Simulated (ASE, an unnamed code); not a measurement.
# ScS/YS superlattice along [001] (96 atoms): cheaper and dearer calculations compared, part 2 of 2

One fixed geometry of ScS/YS superlattice along [001] (96 atoms) is solved on a ladder of settings. A setting counts as converged where the r.m.s. difference of forces stays under 1 % of the r.m.s. force.

unnamed code; Kohn-Sham DFT, PBE, PAW (set soft_2), plane waves.

The cell: 8 Sc, 48 S and 40 Y. The host structure and its lattice constant were typed by rule, without a check against the phase diagram.

So far. Step 5 (Cutoff 300 eV): Forces differ from the reference by 0.85 meV/Å r.m.s., 0.25 % of their size, well within a tolerance of 1 %; the energy by +10 meV/atom and the pressure by +0.034 GPa. The setting is coarser than the default on purpose. Step 6 (Γ point alone): Forces differ from the reference by 101 meV/Å r.m.s., 29 % of their size, far over a tolerance of 1 %; the energy by -119 meV/atom and the pressure by +0.14 GPa. The setting is coarser than the default on purpose.

The database entry behind the starting cell differs from later determinations by our own check (about 0.5 % short, Sc-poor sample), so it need not match the best structure at ambient conditions.

### 9. Local order

These statistics describe the geometry on which the runs were made.

Density 5.02 g/cm³, 18.79 Å³ an atom.

g(r), total and by pair (bins of 0.2 Å):

```csv
r (Å),total,S-S,S-Y,S-Sc,Y-Y,Y-Sc,Sc-Sc
2.40,0.03,0.00,0.06,0.00,0.00,0.00,0.00
2.60,4.83,0.00,9.13,12.36,0.00,0.00,0.00
2.80,1.37,0.00,3.11,0.91,0.00,0.00,0.00
3.00,0.15,0.00,0.35,0.00,0.00,0.00,0.00
3.20,0.00,0.00,0.00,0.00,0.00,0.00,0.00
3.40,0.00,0.00,0.00,0.00,0.00,0.00,0.00
3.60,2.88,5.85,0.00,0.00,5.00,2.54,54.00
3.80,3.23,6.36,0.00,0.00,8.36,2.58,0.00
4.00,0.23,0.45,0.00,0.00,0.70,0.00,0.00
4.20,0.00,0.00,0.00,0.00,0.00,0.00,0.00
4.40,0.41,0.00,0.24,3.75,0.00,0.00,0.00
4.60,2.33,0.00,5.16,2.12,0.00,0.00,0.00
4.80,0.07,0.00,0.17,0.00,0.00,0.00,0.00
5.00,0.01,0.02,0.00,0.00,0.03,0.00,0.00
5.20,1.16,2.31,0.00,0.00,2.66,0.34,13.45
5.40,0.08,0.15,0.00,0.00,0.00,0.60,0.00
5.60,0.08,0.14,0.05,0.00,0.14,0.00,0.00
5.80,3.10,0.57,5.25,7.41,0.73,0.27,0.00
6.00,1.11,0.00,2.23,2.23,0.00,0.00,0.00
6.20,0.95,0.32,1.87,0.62,0.00,0.23,2.85
6.40,3.14,5.54,0.70,0.19,6.01,4.35,15.10
6.60,0.31,0.65,0.00,0.00,0.23,1.51,0.00
6.80,0.97,1.94,0.00,0.00,2.49,0.78,0.00
7.00,0.00,0.00,0.00,0.00,0.00,0.00,0.00
7.20,0.04,0.09,0.00,0.00,0.00,0.30,0.00
7.40,0.67,1.32,0.00,0.00,1.34,0.94,6.70
7.60,0.39,0.76,0.06,0.03,0.64,0.82,0.00
7.80,2.12,0.99,3.05,4.15,1.29,0.49,0.00
```

Bonds by pair of elements; cutoffs follow the first minimum of g(r), held within bounds set by covalent radii, and pairs that aren't listed don't count as bonded (cutoffs were set anew for this text, so counts can differ from the run's own analysis):

```csv
pair A-B,cutoff (Å),bonds,mean length (Å),spread (Å),shortest (Å),B about A,A about B
S-Y,3.45,240,2.67,0.134,2.48,5,6
S-Sc,3.22,48,2.61,0.084,2.52,1,6
```

How many atoms have how many bonded neighbours:

```csv
element,mean,6
S,6,48
Sc,6,8
Y,6,40
```

Bond angles, per cent of each kind in bins of 5°:

```csv
angle (°),S-Y-S,Y-S-Y,S-Sc-S,Sc-S-Sc,Sc-S-Y
85–90,39.7,40.0,40.0,42.5,37.5
90–95,40.3,40.0,40.0,37.5,42.5
95–100,0.0,0.0,0.0,0.0,0.0
100–105,0.0,0.0,0.0,0.0,0.0
105–110,0.0,0.0,0.0,0.0,0.0
110–115,0.0,0.0,0.0,0.0,0.0
115–120,0.0,0.0,0.0,0.0,0.0
120–125,0.0,0.0,0.0,0.0,0.0
125–130,0.0,0.0,0.0,0.0,0.0
130–135,0.0,0.0,0.0,0.0,0.0
135–140,0.0,0.0,0.0,0.0,0.0
140–145,0.0,0.0,0.0,0.0,0.0
145–150,0.0,0.0,0.0,0.0,0.0
150–155,0.0,0.0,0.0,0.0,0.0
155–160,0.0,0.0,0.0,0.0,0.0
160–165,0.0,0.0,0.0,0.0,0.0
165–170,0.0,0.0,0.0,0.0,0.0
170–175,0.0,0.0,0.0,0.0,0.0
175–180,20.0,20.0,20.0,20.0,20.0
```

Bond angles (no mean is given where the spread exceeds 20°):

```csv
angle,count,mean (°),spread (°)
S-Y-S,600,-,-
Y-S-Y,560,-,-
S-Sc-S,120,-,-
Sc-S-Sc,80,-,-
Sc-S-Y,80,-,-
```

For some of the pairs, g(r) has its first main peak near 3.86 Å (S-S), 2.58 Å (S-Y), 2.58 Å (S-Sc), 3.85 Å (Y-Y) and 3.65 Å (Sc-Sc). Counting bonds as in the table, all S atoms have 6, all Sc atoms have 6 and all Y atoms have 6 bonded neighbours.

A closer look about S6, picked at random: 15 atoms, nearest first, numbered in the order of the input, with positions taken from that point.

```csv
atom,x,y,z,distance (Å),bonds,Löwdin charge (e),Fx,Fy,Fz (eV/Å)
S6,0.00,0.00,0.00,0.00,6,-0.39,0.17,-0.29,-0.72
Sc9,0.03,0.02,2.54,2.54,6,0.51,0.03,-0.18,0.15
Sc5,-1.81,1.79,-0.02,2.55,6,0.55,-0.27,-0.03,-0.25
Sc7,1.84,1.82,-0.01,2.59,6,0.55,-0.02,-0.04,-0.21
Sc1,-1.84,-1.84,-0.02,2.60,6,0.55,0.09,-0.03,-0.40
Sc3,1.85,-1.86,-0.04,2.63,6,0.55,-0.29,-0.07,-0.19
Y89,0.00,-0.02,-2.88,2.88,6,0.22,-0.11,0.21,-0.14
S2,-0.01,3.60,-0.02,3.60,6,-0.39,0.11,0.39,-0.48
S20,-1.79,1.80,2.57,3.61,6,-0.31,-0.18,0.11,-1.08
S8,3.62,-0.03,-0.04,3.62,6,-0.39,0.35,0.11,-0.28
S12,-1.81,-1.84,2.54,3.62,6,-0.33,0.09,0.08,-0.56
S18,1.86,1.83,2.57,3.66,6,-0.30,-0.02,-0.05,-1.05
S10,1.85,-1.85,2.57,3.67,6,-0.32,-0.11,0.08,-1.07
S8,-3.69,-0.03,-0.04,3.69,6,-0.39,0.35,0.11,-0.28
S2,-0.01,-3.71,-0.02,3.71,6,-0.39,0.11,0.39,-0.48
```

The column of bonds counts only the pairs S-Y within 3.45 Å, S-Sc within 3.22 Å; other neighbours, such as metal atoms beside each other in a compound, aren't counted, and periodic images can show an atom twice.

### 10. What came out

| Item | Value |
| --- | --- |
| free energy per atom | -2234.4601 eV/atom |
| density | 5.021 g/cm³ |
| pressure | 13.7 GPa |
| r.m.s. force component | 0.3475 eV/Å |
| wall time of the 5 DFT runs | 12 min |

**Reading.** No finished run tests a higher cutoff or a denser k-mesh on its own, so convergence there is open, and in a cell without a clear gap sampling can be the largest error. Of the numerical variants, cutoff 300 eV (0.25 %) stays within 1 % of the reference; cutoff 250 eV (1.9 %) and Γ point alone (29 %) lie over 1 %. The change to dispersion D4 moves the forces by 3.0 meV/Å r.m.s. (0.87 %).

17 levels are partly filled, by over 2 % (on the run's k-points): no clear gap opens at this level. Levels of broken or missing bonds inside a gap of the host would look the same. Counting bonds as in the table, all S atoms have 6, all Sc atoms have 6 and all Y atoms have 6 bonded neighbours.

**Limits.** The geometry was built by rule, was displaced at random and isn't relaxed at this level: its force components are 0.35 eV/Å r.m.s. The stress is far from hydrostatic: its diagonal is 21.5, 21.5, -1.9 GPa, compression counted positive. The pressure of 14 GPa shows the cell to be compressed for this functional.

Measured cost of this study's runs, whether or not they are used above (Y5ScS6, 96 atoms), on shared hosts:

| program | run | level | k-mesh | cutoff | hardware | wall time |
| --- | --- | --- | --- | --- | --- | --- |
| ASE | building the cell | – | – | – | 1 thread of Intel Xeon at 2.80GHz (Skylake/Cascade Lake) | 0.64 s |
| unnamed code | SCF and DOS | PBE | 2×2×1 | 420 eV | 4 threads of Arm Neoverse V2 | 3.6 min |
| unnamed code | SCF and DOS | PBE+D4 | 2×2×1 | 420 eV | 4 threads of Arm Neoverse V2 | 3.5 min |
| unnamed code | SCF and DOS (altered settings) | PBE | 2×2×1 | 250 eV | 4 threads of Arm Neoverse V2 | 1.8 min |
| unnamed code | SCF and DOS (altered settings) | PBE | 2×2×1 | 300 eV | 4 threads of Arm Neoverse V2 | 2.3 min |
| unnamed code | SCF and DOS (altered settings) | PBE | 1×1×1 | 420 eV | 4 threads of Arm Neoverse V2 | 39 s |

[Logs are printed without paths, hosts, clocks, repeated set-up lines and the standing remarks that a program may print on its own settings, such as how far it seeks lower states.]

[Hosts, paths, dates, database ids (printed as entryN), source tags and the programs' standing remarks are cut or masked in the printed files.]
